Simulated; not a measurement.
# GdCuSeO: which magnetic order is lowest, part 2 of 3

Wanted: the moments of GdCuSeO and the energy of each order that was tried.

Plane-wave spin-polarised DFT; first run at PBEsol with U = 6 eV on Cu d and U = 6 eV on Gd f; each input names its own settings.

So far. Step 2 (Run 1 (ferro ++++)): The run ends ferromagnetic, with moments up to 6.85 μB; some typed moments fell under 0.15 μB. Step 3 (Run 2 (antiferro +−+−)): The run ends antiferromagnetic, with moments up to 6.85 μB; some typed moments fell under 0.15 μB, 0.467 meV an atom below the first run in free energy.

### 4. Start 3: antiferro q=(0,1/2,0) +−+−−+−+

Level of this step: PBEsol with U = 6 eV on Gd f and U = 6 eV on Cu d; plane-wave spin-polarised DFT, collinear, default PAW files, self-consistent single point.

Wavevectors q are in fractions of the reciprocal vectors of the first cell as typed.

To compare like with like, the orbital state of the lowest run so far is carried over.

This order needs a doubled cell of 16 atoms.

Input file input.yaml:

```yaml
crystal:
  lattice:
    - [3.936065, 0.0, 0.0]
    - [0.0, 7.87213, 0.0]
    - [0.0, 0.0, 8.788661]
  atoms:
    - { symbol: Gd, position: [0.0, 0.25, 0.867727], spin: 7.0 }
    - { symbol: Gd, position: [0.0, 0.75, 0.867727], spin: -7.0 }
    - { symbol: Gd, position: [0.5, 0.0, 0.132273], spin: 7.0 }
    - { symbol: Gd, position: [0.5, 0.5, 0.132273], spin: -7.0 }
    - { symbol: Cu, position: [0.0, 0.0, 0.5], spin: -1.0 }
    - { symbol: Cu, position: [0.0, 0.5, 0.5], spin: 1.0 }
    - { symbol: Cu, position: [0.5, 0.25, 0.5], spin: -1.0 }
    - { symbol: Cu, position: [0.5, 0.75, 0.5], spin: 1.0 }
    - { symbol: Se, position: [0.0, 0.25, 0.320519] }
    - { symbol: Se, position: [0.0, 0.75, 0.320519] }
    - { symbol: Se, position: [0.5, 0.0, 0.679481] }
    - { symbol: Se, position: [0.5, 0.5, 0.679481] }
    - { symbol: O, position: [0.5, 0.25, 0.0] }
    - { symbol: O, position: [0.5, 0.75, 0.0] }
    - { symbol: O, position: [0.0, 0.0, 0.0] }
    - { symbol: O, position: [0.0, 0.5, 0.0] }
magnetization:
  spin_polarized: true
kpoints:
  mp_grid: { grid: [6, 3, 4] }
hamiltonian:
  xc: pbesol
  hubbard:
    occupation_matrices:
      a0_more:
        matrix:
          - [0.998, 0.0, 0.0, 0.0, 0.0, 0.0, 0.0]
          - [0.0, 0.998, 0.0, 0.0, 0.0, 0.0, 0.0]
          - [0.0, 0.0, 0.998, 0.0, 0.0, 0.0, 0.0]
          - [0.0, 0.0, 0.0, 0.998, 0.0, 0.0, 0.0]
          - [0.0, 0.0, 0.0, 0.0, 0.998, 0.0, 0.0]
          - [0.0, 0.0, 0.0, 0.0, 0.0, 0.998, 0.0]
          - [0.0, 0.0, 0.0, 0.0, 0.0, 0.0, 0.998]
      a0_less:
        matrix:
          - [0.0074, 0.0, 0.0, 0.0, 0.0, 0.0, 0.0]
          - [0.0, 0.0052, 0.0, 0.0, 0.0, -0.0009, 0.0]
          - [0.0, 0.0, 0.0052, 0.0, 0.0, 0.0, 0.0009]
          - [0.0, 0.0, 0.0, 0.0163, 0.0, 0.0, 0.0]
          - [0.0, 0.0, 0.0, 0.0, 0.0081, 0.0, 0.0]
          - [0.0, -0.0009, 0.0, 0.0, 0.0, 0.0092, 0.0]
          - [0.0, 0.0, 0.0009, 0.0, 0.0, 0.0, 0.0092]
      a1_more:
        matrix:
          - [0.998, 0.0, 0.0, 0.0, 0.0, 0.0, 0.0]
          - [0.0, 0.998, 0.0, 0.0, 0.0, 0.0, 0.0]
          - [0.0, 0.0, 0.998, 0.0, 0.0, 0.0, 0.0]
          - [0.0, 0.0, 0.0, 0.998, 0.0, 0.0, 0.0]
          - [0.0, 0.0, 0.0, 0.0, 0.998, 0.0, 0.0]
          - [0.0, 0.0, 0.0, 0.0, 0.0, 0.998, 0.0]
          - [0.0, 0.0, 0.0, 0.0, 0.0, 0.0, 0.998]
      a1_less:
        matrix:
          - [0.0074, 0.0, 0.0, 0.0, 0.0, 0.0, 0.0]
          - [0.0, 0.0052, 0.0, 0.0, 0.0, -0.0009, 0.0]
          - [0.0, 0.0, 0.0052, 0.0, 0.0, 0.0, 0.0009]
          - [0.0, 0.0, 0.0, 0.0163, 0.0, 0.0, 0.0]
          - [0.0, 0.0, 0.0, 0.0, 0.0081, 0.0, 0.0]
          - [0.0, -0.0009, 0.0, 0.0, 0.0, 0.0092, 0.0]
          - [0.0, 0.0, 0.0009, 0.0, 0.0, 0.0, 0.0092]
      a2_more:
        matrix:
          - [0.9934, 0.0, 0.0, 0.0001, 0.0]
          - [0.0, 0.9877, 0.0, 0.0, 0.0]
          - [0.0, 0.0, 0.9878, 0.0, 0.0]
          - [0.0001, 0.0, 0.0, 0.99, 0.0]
          - [0.0, 0.0, 0.0, 0.0, 0.9915]
      a2_less:
        matrix:
          - [0.9934, 0.0, 0.0, -0.0001, 0.0]
          - [0.0, 0.9878, 0.0, 0.0, 0.0]
          - [0.0, 0.0, 0.9877, 0.0, 0.0]
          - [-0.0001, 0.0, 0.0, 0.99, 0.0]
          - [0.0, 0.0, 0.0, 0.0, 0.9915]
      a3_more:
        matrix:
          - [0.9934, 0.0, 0.0, 0.0001, 0.0]
          - [0.0, 0.9877, 0.0, 0.0, 0.0]
          - [0.0, 0.0, 0.9878, 0.0, 0.0]
          - [0.0001, 0.0, 0.0, 0.99, 0.0]
          - [0.0, 0.0, 0.0, 0.0, 0.9915]
      a3_less:
        matrix:
          - [0.9934, 0.0, 0.0, -0.0001, 0.0]
          - [0.0, 0.9878, 0.0, 0.0, 0.0]
          - [0.0, 0.0, 0.9877, 0.0, 0.0]
          - [-0.0001, 0.0, 0.0, 0.99, 0.0]
          - [0.0, 0.0, 0.0, 0.0, 0.9915]
    sites:
      - { site: 0, l: f, u_eff: 6.0, starting_ns: [{ spin: up, occupation_matrix: a0_more }, { spin: down, occupation_matrix: a0_less }] }
      - { site: 1, l: f, u_eff: 6.0, starting_ns: [{ spin: up, occupation_matrix: a0_less }, { spin: down, occupation_matrix: a0_more }] }
      - { site: 2, l: f, u_eff: 6.0, starting_ns: [{ spin: up, occupation_matrix: a1_more }, { spin: down, occupation_matrix: a1_less }] }
      - { site: 3, l: f, u_eff: 6.0, starting_ns: [{ spin: up, occupation_matrix: a1_less }, { spin: down, occupation_matrix: a1_more }] }
      - { site: 4, l: d, u_eff: 6.0, starting_ns: [{ spin: up, occupation_matrix: a2_less }, { spin: down, occupation_matrix: a2_more }] }
      - { site: 5, l: d, u_eff: 6.0, starting_ns: [{ spin: up, occupation_matrix: a2_more }, { spin: down, occupation_matrix: a2_less }] }
      - { site: 6, l: d, u_eff: 6.0, starting_ns: [{ spin: up, occupation_matrix: a3_less }, { spin: down, occupation_matrix: a3_more }] }
      - { site: 7, l: d, u_eff: 6.0, starting_ns: [{ spin: up, occupation_matrix: a3_more }, { spin: down, occupation_matrix: a3_less }] }
    projectors: ortho-atomic
scf:
  occupations: { method: fermi_dirac, width: 0.1 }
  lower_state_search: "off"
checkpoint:
  write: ground.run
  compress: false
  write_wavefunctions: false
  write_every: 100000
```

Started as:

```console
$ dft run input.yaml --threads 4 --pin off --max-ram 8192MiB --backend cpu --events-out ev --progress --plain --runs-dir out
```

Numbers of over 12 decimals in the logs are rounded to 6 here.

Output:

```text
[...]
Crystal: 16 atoms, lattice volume = 272.319 Å³
Basis set: ecut = 420 eV, 5331 PW (Γ)
Bands: 161, of which v1, the nominal top of the filled ones, is band 118 counted from 1 (117 counted from 0)
Symmetry: 4 space group operations
[...]
k-points: 28 of 72
[...]
Starting moments: Σ|m| = 32 μB on 8 of 16 sites
[...]
Free energy (F): -87226.003482 eV
[...]
Internal energy: -87226.003435 eV  (E = F + TS)
E sigma→0 (E₀):  -87226.003459 eV
Entropy (-TS):   -0.000047 eV (-0.003 meV/atom)
Fermi energy:    13.238067 eV
[...]
--- Specified on-site occupations, and those of the state reported ---
  electrons in the specified blocks: 67.7896 specified, 67.8116 found
[...]
and 8 further, of a largest change up to 0.0002
Occupation matrices written to <dir>
[key lines of the parts left out:]
SCF converged after 15 iterations
Magnetization: 0.0000 μB (118.0000 up, 118.0000 down)
```

Elapsed: 26 s, on 4 threads of INTEL XEON PLATINUM 8581C at 2.10GHz (Emerald Rapids), shared host; peak memory 2.6 GiB.

Site moment by atom:

```csv
atom,site moment (μB)
Gd1,6.85
Gd2,-6.85
Gd3,6.85
Gd4,-6.85
Cu5,0.00
Cu6,0.00
Cu7,0.00
Cu8,0.00
Se9,0.00
Se10,0.00
Se11,0.00
Se12,0.00
O13,-0.02
O14,0.02
O15,-0.02
O16,0.02
```

The run ends antiferromagnetic, with moments up to 6.85 μB; some typed moments fell under 0.15 μB, 0.362 meV an atom below the first run in free energy.

### 5. Order 4, typed as antiferro q=(0,0,1/2) +−+−+−+−

The density is converged from the given moments; the state reached depends on that start.

The shells start from the occupation matrices of the lowest run so far, in the hope that the orders share one orbital state.

The cell is doubled to 16 atoms to hold this order.

This run holds the same structure in another cell (b 7.872 → 3.936 Å, c 8.789 → 17.577 Å).

input.yaml: that of step 4 with these lines changed.

```diff
@@ -3,21 +3,21 @@
     - [3.936065, 0.0, 0.0]
-    - [0.0, 7.87213, 0.0]
-    - [0.0, 0.0, 8.788661]
+    - [0.0, 3.936065, 0.0]
+    - [0.0, 0.0, 17.577322]
   atoms:
-    - { symbol: Gd, position: [0.0, 0.25, 0.867727], spin: 7.0 }
-    - { symbol: Gd, position: [0.0, 0.75, 0.867727], spin: -7.0 }
-    - { symbol: Gd, position: [0.5, 0.0, 0.132273], spin: 7.0 }
-    - { symbol: Gd, position: [0.5, 0.5, 0.132273], spin: -7.0 }
-    - { symbol: Cu, position: [0.0, 0.0, 0.5], spin: -1.0 }
-    - { symbol: Cu, position: [0.0, 0.5, 0.5], spin: 1.0 }
-    - { symbol: Cu, position: [0.5, 0.25, 0.5], spin: -1.0 }
-    - { symbol: Cu, position: [0.5, 0.75, 0.5], spin: 1.0 }
-    - { symbol: Se, position: [0.0, 0.25, 0.320519] }
-    - { symbol: Se, position: [0.0, 0.75, 0.320519] }
-    - { symbol: Se, position: [0.5, 0.0, 0.679481] }
-    - { symbol: Se, position: [0.5, 0.5, 0.679481] }
-    - { symbol: O, position: [0.5, 0.25, 0.0] }
-    - { symbol: O, position: [0.5, 0.75, 0.0] }
+    - { symbol: Gd, position: [0.0, 0.5, 0.4338635], spin: 7.0 }
+    - { symbol: Gd, position: [0.0, 0.5, 0.9338635], spin: -7.0 }
+    - { symbol: Gd, position: [0.5, 0.0, 0.0661365], spin: 7.0 }
+    - { symbol: Gd, position: [0.5, 0.0, 0.5661365], spin: -7.0 }
+    - { symbol: Cu, position: [0.0, 0.0, 0.25], spin: 1.0 }
+    - { symbol: Cu, position: [0.0, 0.0, 0.75], spin: -1.0 }
+    - { symbol: Cu, position: [0.5, 0.5, 0.25], spin: 1.0 }
+    - { symbol: Cu, position: [0.5, 0.5, 0.75], spin: -1.0 }
+    - { symbol: Se, position: [0.0, 0.5, 0.1602595] }
+    - { symbol: Se, position: [0.0, 0.5, 0.6602595] }
+    - { symbol: Se, position: [0.5, 0.0, 0.3397405] }
+    - { symbol: Se, position: [0.5, 0.0, 0.8397405] }
+    - { symbol: O, position: [0.5, 0.5, 0.0] }
+    - { symbol: O, position: [0.5, 0.5, 0.5] }
     - { symbol: O, position: [0.0, 0.0, 0.0] }
-    - { symbol: O, position: [0.0, 0.5, 0.0] }
+    - { symbol: O, position: [0.0, 0.0, 0.5] }
 magnetization:
@@ -25,3 +25,3 @@
 kpoints:
-  mp_grid: { grid: [6, 3, 4] }
+  mp_grid: { grid: [6, 6, 2] }
 hamiltonian:
@@ -99,6 +99,6 @@
       - { site: 3, l: f, u_eff: 6.0, starting_ns: [{ spin: up, occupation_matrix: a1_less }, { spin: down, occupation_matrix: a1_more }] }
-      - { site: 4, l: d, u_eff: 6.0, starting_ns: [{ spin: up, occupation_matrix: a2_less }, { spin: down, occupation_matrix: a2_more }] }
-      - { site: 5, l: d, u_eff: 6.0, starting_ns: [{ spin: up, occupation_matrix: a2_more }, { spin: down, occupation_matrix: a2_less }] }
-      - { site: 6, l: d, u_eff: 6.0, starting_ns: [{ spin: up, occupation_matrix: a3_less }, { spin: down, occupation_matrix: a3_more }] }
-      - { site: 7, l: d, u_eff: 6.0, starting_ns: [{ spin: up, occupation_matrix: a3_more }, { spin: down, occupation_matrix: a3_less }] }
+      - { site: 4, l: d, u_eff: 6.0, starting_ns: [{ spin: up, occupation_matrix: a2_more }, { spin: down, occupation_matrix: a2_less }] }
+      - { site: 5, l: d, u_eff: 6.0, starting_ns: [{ spin: up, occupation_matrix: a2_less }, { spin: down, occupation_matrix: a2_more }] }
+      - { site: 6, l: d, u_eff: 6.0, starting_ns: [{ spin: up, occupation_matrix: a3_more }, { spin: down, occupation_matrix: a3_less }] }
+      - { site: 7, l: d, u_eff: 6.0, starting_ns: [{ spin: up, occupation_matrix: a3_less }, { spin: down, occupation_matrix: a3_more }] }
     projectors: ortho-atomic
```

Output:

```text
[...]
Free energy (F): -87226.005099 eV
[...]
Internal energy: -87226.005048 eV  (E = F + TS)
E sigma→0 (E₀):  -87226.005074 eV
Entropy (-TS):   -0.000051 eV (-0.003 meV/atom)
Fermi energy:    13.229858 eV
[...]
--- Specified on-site occupations, and those of the state reported ---
  electrons in the specified blocks: 67.7896 specified, 67.8125 found
[...]
and 8 further, of a largest change up to 0.0002
Occupation matrices written to <dir>
[key lines of the parts left out:]
SCF converged after 15 iterations
Magnetization: 0.0000 μB (118.0000 up, 118.0000 down)
```

It took 30 s on 4 threads; peak memory 2.8 GiB; 1.9 min of CPU time.

The run ends antiferromagnetic, with moments up to 6.85 μB; some typed moments fell under 0.15 μB, 0.463 meV an atom below the first run in free energy.

### 6. Order 5, typed as antiferro q=(0,1/2,1/2) +−+−−+−+

A self-consistent run from these starting moments shows which magnetic state they lead to.

The shells start from the occupation matrices of the lowest run so far, in the hope that the orders share one orbital state.

The cell is doubled to 16 atoms to hold this order.

This run holds the same structure in another cell (b 3.936 → 7.872 Å, c 17.577 → 9.630 Å, α 90.0 → 65.9°).

input.yaml: that of step 5 with these lines changed.

```diff
@@ -3,21 +3,21 @@
     - [3.936065, 0.0, 0.0]
-    - [0.0, 3.936065, 0.0]
-    - [0.0, 0.0, 17.577322]
+    - [0.0, 7.87213, 0.0]
+    - [0.0, 3.936065, 8.788661]
   atoms:
-    - { symbol: Gd, position: [0.0, 0.5, 0.4338635], spin: 7.0 }
-    - { symbol: Gd, position: [0.0, 0.5, 0.9338635], spin: -7.0 }
-    - { symbol: Gd, position: [0.5, 0.0, 0.0661365], spin: 7.0 }
-    - { symbol: Gd, position: [0.5, 0.0, 0.5661365], spin: -7.0 }
-    - { symbol: Cu, position: [0.0, 0.0, 0.25], spin: 1.0 }
-    - { symbol: Cu, position: [0.0, 0.0, 0.75], spin: -1.0 }
-    - { symbol: Cu, position: [0.5, 0.5, 0.25], spin: 1.0 }
-    - { symbol: Cu, position: [0.5, 0.5, 0.75], spin: -1.0 }
-    - { symbol: Se, position: [0.0, 0.5, 0.1602595] }
-    - { symbol: Se, position: [0.0, 0.5, 0.6602595] }
-    - { symbol: Se, position: [0.5, 0.0, 0.3397405] }
-    - { symbol: Se, position: [0.5, 0.0, 0.8397405] }
-    - { symbol: O, position: [0.5, 0.5, 0.0] }
-    - { symbol: O, position: [0.5, 0.5, 0.5] }
+    - { symbol: Gd, position: [0.0, 0.8161365, 0.867727], spin: 7.0 }
+    - { symbol: Gd, position: [0.0, 0.3161365, 0.867727], spin: -7.0 }
+    - { symbol: Gd, position: [0.5, 0.9338635, 0.132273], spin: 7.0 }
+    - { symbol: Gd, position: [0.5, 0.4338635, 0.132273], spin: -7.0 }
+    - { symbol: Cu, position: [0.0, 0.75, 0.5], spin: -1.0 }
+    - { symbol: Cu, position: [0.0, 0.25, 0.5], spin: 1.0 }
+    - { symbol: Cu, position: [0.5, 0.0, 0.5], spin: -1.0 }
+    - { symbol: Cu, position: [0.5, 0.5, 0.5], spin: 1.0 }
+    - { symbol: Se, position: [0.0, 0.0897405, 0.320519] }
+    - { symbol: Se, position: [0.0, 0.5897405, 0.320519] }
+    - { symbol: Se, position: [0.5, 0.6602595, 0.679481] }
+    - { symbol: Se, position: [0.5, 0.1602595, 0.679481] }
+    - { symbol: O, position: [0.5, 0.25, 0.0] }
+    - { symbol: O, position: [0.5, 0.75, 0.0] }
     - { symbol: O, position: [0.0, 0.0, 0.0] }
-    - { symbol: O, position: [0.0, 0.0, 0.5] }
+    - { symbol: O, position: [0.0, 0.5, 0.0] }
 magnetization:
@@ -25,3 +25,3 @@
 kpoints:
-  mp_grid: { grid: [6, 6, 2] }
+  mp_grid: { grid: [6, 3, 3] }
 hamiltonian:
@@ -99,6 +99,6 @@
       - { site: 3, l: f, u_eff: 6.0, starting_ns: [{ spin: up, occupation_matrix: a1_less }, { spin: down, occupation_matrix: a1_more }] }
-      - { site: 4, l: d, u_eff: 6.0, starting_ns: [{ spin: up, occupation_matrix: a2_more }, { spin: down, occupation_matrix: a2_less }] }
-      - { site: 5, l: d, u_eff: 6.0, starting_ns: [{ spin: up, occupation_matrix: a2_less }, { spin: down, occupation_matrix: a2_more }] }
-      - { site: 6, l: d, u_eff: 6.0, starting_ns: [{ spin: up, occupation_matrix: a3_more }, { spin: down, occupation_matrix: a3_less }] }
-      - { site: 7, l: d, u_eff: 6.0, starting_ns: [{ spin: up, occupation_matrix: a3_less }, { spin: down, occupation_matrix: a3_more }] }
+      - { site: 4, l: d, u_eff: 6.0, starting_ns: [{ spin: up, occupation_matrix: a2_less }, { spin: down, occupation_matrix: a2_more }] }
+      - { site: 5, l: d, u_eff: 6.0, starting_ns: [{ spin: up, occupation_matrix: a2_more }, { spin: down, occupation_matrix: a2_less }] }
+      - { site: 6, l: d, u_eff: 6.0, starting_ns: [{ spin: up, occupation_matrix: a3_less }, { spin: down, occupation_matrix: a3_more }] }
+      - { site: 7, l: d, u_eff: 6.0, starting_ns: [{ spin: up, occupation_matrix: a3_more }, { spin: down, occupation_matrix: a3_less }] }
     projectors: ortho-atomic
```

Output:

```text
[...]
Crystal: 16 atoms, lattice volume = 272.319 Å³
Basis set: ecut = 420 eV, 5333 PW (Γ)
Bands: 161, of which v1, the nominal top of the filled ones, is band 118 counted from 1 (117 counted from 0)
Symmetry: 4 space group operations
[...]
k-points: 20 of 54
[...]
Starting moments: Σ|m| = 32 μB on 8 of 16 sites
[...]
Free energy (F): -87226.003727 eV
[...]
Internal energy: -87226.003675 eV  (E = F + TS)
E sigma→0 (E₀):  -87226.003701 eV
Entropy (-TS):   -0.000052 eV (-0.003 meV/atom)
Fermi energy:    13.227241 eV
[...]
--- Specified on-site occupations, and those of the state reported ---
  electrons in the specified blocks: 67.7896 specified, 67.8116 found
[...]
and 8 further, of a largest change up to 0.0002
Occupation matrices written to <dir>
[key lines of the parts left out:]
SCF converged after 15 iterations
Magnetization: 0.0000 μB (118.0000 up, 118.0000 down)
```

The job ended after 19 s (4 threads; peak memory 2.3 GiB).

The run ends antiferromagnetic, with moments up to 6.85 μB; some typed moments fell under 0.15 μB, 0.378 meV an atom below the first run in free energy.

### 7. Start 6: antiferro q=(0,1/2,0) +−+−+−−+

The shells start from the occupation matrices of the lowest run so far, in the hope that the orders share one orbital state.

The cell is doubled to 16 atoms to hold this order.

input.yaml: that of step 6 with these lines changed.

```diff
@@ -4,16 +4,16 @@
     - [0.0, 7.87213, 0.0]
-    - [0.0, 3.936065, 8.788661]
+    - [0.0, 0.0, 8.788661]
   atoms:
-    - { symbol: Gd, position: [0.0, 0.8161365, 0.867727], spin: 7.0 }
-    - { symbol: Gd, position: [0.0, 0.3161365, 0.867727], spin: -7.0 }
-    - { symbol: Gd, position: [0.5, 0.9338635, 0.132273], spin: 7.0 }
-    - { symbol: Gd, position: [0.5, 0.4338635, 0.132273], spin: -7.0 }
-    - { symbol: Cu, position: [0.0, 0.75, 0.5], spin: -1.0 }
-    - { symbol: Cu, position: [0.0, 0.25, 0.5], spin: 1.0 }
-    - { symbol: Cu, position: [0.5, 0.0, 0.5], spin: -1.0 }
-    - { symbol: Cu, position: [0.5, 0.5, 0.5], spin: 1.0 }
-    - { symbol: Se, position: [0.0, 0.0897405, 0.320519] }
-    - { symbol: Se, position: [0.0, 0.5897405, 0.320519] }
-    - { symbol: Se, position: [0.5, 0.6602595, 0.679481] }
-    - { symbol: Se, position: [0.5, 0.1602595, 0.679481] }
+    - { symbol: Gd, position: [0.0, 0.25, 0.867727], spin: 7.0 }
+    - { symbol: Gd, position: [0.0, 0.75, 0.867727], spin: -7.0 }
+    - { symbol: Gd, position: [0.5, 0.0, 0.132273], spin: 7.0 }
+    - { symbol: Gd, position: [0.5, 0.5, 0.132273], spin: -7.0 }
+    - { symbol: Cu, position: [0.0, 0.0, 0.5], spin: 1.0 }
+    - { symbol: Cu, position: [0.0, 0.5, 0.5], spin: -1.0 }
+    - { symbol: Cu, position: [0.5, 0.25, 0.5], spin: -1.0 }
+    - { symbol: Cu, position: [0.5, 0.75, 0.5], spin: 1.0 }
+    - { symbol: Se, position: [0.0, 0.25, 0.320519] }
+    - { symbol: Se, position: [0.0, 0.75, 0.320519] }
+    - { symbol: Se, position: [0.5, 0.0, 0.679481] }
+    - { symbol: Se, position: [0.5, 0.5, 0.679481] }
     - { symbol: O, position: [0.5, 0.25, 0.0] }
@@ -25,3 +25,3 @@
 kpoints:
-  mp_grid: { grid: [6, 3, 3] }
+  mp_grid: { grid: [6, 3, 4] }
 hamiltonian:
@@ -99,4 +99,4 @@
       - { site: 3, l: f, u_eff: 6.0, starting_ns: [{ spin: up, occupation_matrix: a1_less }, { spin: down, occupation_matrix: a1_more }] }
-      - { site: 4, l: d, u_eff: 6.0, starting_ns: [{ spin: up, occupation_matrix: a2_less }, { spin: down, occupation_matrix: a2_more }] }
-      - { site: 5, l: d, u_eff: 6.0, starting_ns: [{ spin: up, occupation_matrix: a2_more }, { spin: down, occupation_matrix: a2_less }] }
+      - { site: 4, l: d, u_eff: 6.0, starting_ns: [{ spin: up, occupation_matrix: a2_more }, { spin: down, occupation_matrix: a2_less }] }
+      - { site: 5, l: d, u_eff: 6.0, starting_ns: [{ spin: up, occupation_matrix: a2_less }, { spin: down, occupation_matrix: a2_more }] }
       - { site: 6, l: d, u_eff: 6.0, starting_ns: [{ spin: up, occupation_matrix: a3_less }, { spin: down, occupation_matrix: a3_more }] }
```

Output:

```text
[...]
Crystal: 16 atoms, lattice volume = 272.319 Å³
Basis set: ecut = 420 eV, 5331 PW (Γ)
Bands: 161, of which v1, the nominal top of the filled ones, is band 118 counted from 1 (117 counted from 0)
Symmetry: 2 space group operations
[...]
k-points: 28 of 72 (time reversal used)
[...]
Starting moments: Σ|m| = 32 μB on 8 of 16 sites
[...]
Free energy (F): -87226.003482 eV
[...]
Internal energy: -87226.003435 eV  (E = F + TS)
E sigma→0 (E₀):  -87226.003459 eV
Entropy (-TS):   -0.000047 eV (-0.003 meV/atom)
Fermi energy:    13.238046 eV
[...]
--- Specified on-site occupations, and those of the state reported ---
  electrons in the specified blocks: 67.7896 specified, 67.8116 found
[...]
and 8 further, of a largest change up to 0.0002
Occupation matrices written to <dir>
[key lines of the parts left out:]
SCF converged after 16 iterations
Magnetization: 0.0000 μB (118.0000 up, 118.0000 down)
```

The job ended after 41 s (4 threads; peak memory 2.5 GiB).

The run ends antiferromagnetic, with moments up to 6.85 μB; some typed moments fell under 0.15 μB, 0.362 meV an atom below the first run in free energy.

(Continued in part 3 of 3.)

[Logs and program files are shortened in this print: banners, set-up blocks, solver, clock and traceback lines can be left out without a mark of their own.]

[Logs are printed without paths, hosts, clocks, repeated set-up lines and the standing remarks that a program may print on its own settings, such as how far it seeks lower states.]

[Hosts, paths, dates, database ids (printed as entryN), source tags and the programs' standing remarks are cut or masked in the printed files.]

[Where a cell is said to come from a database of computed structures, the database is the Materials Project.]
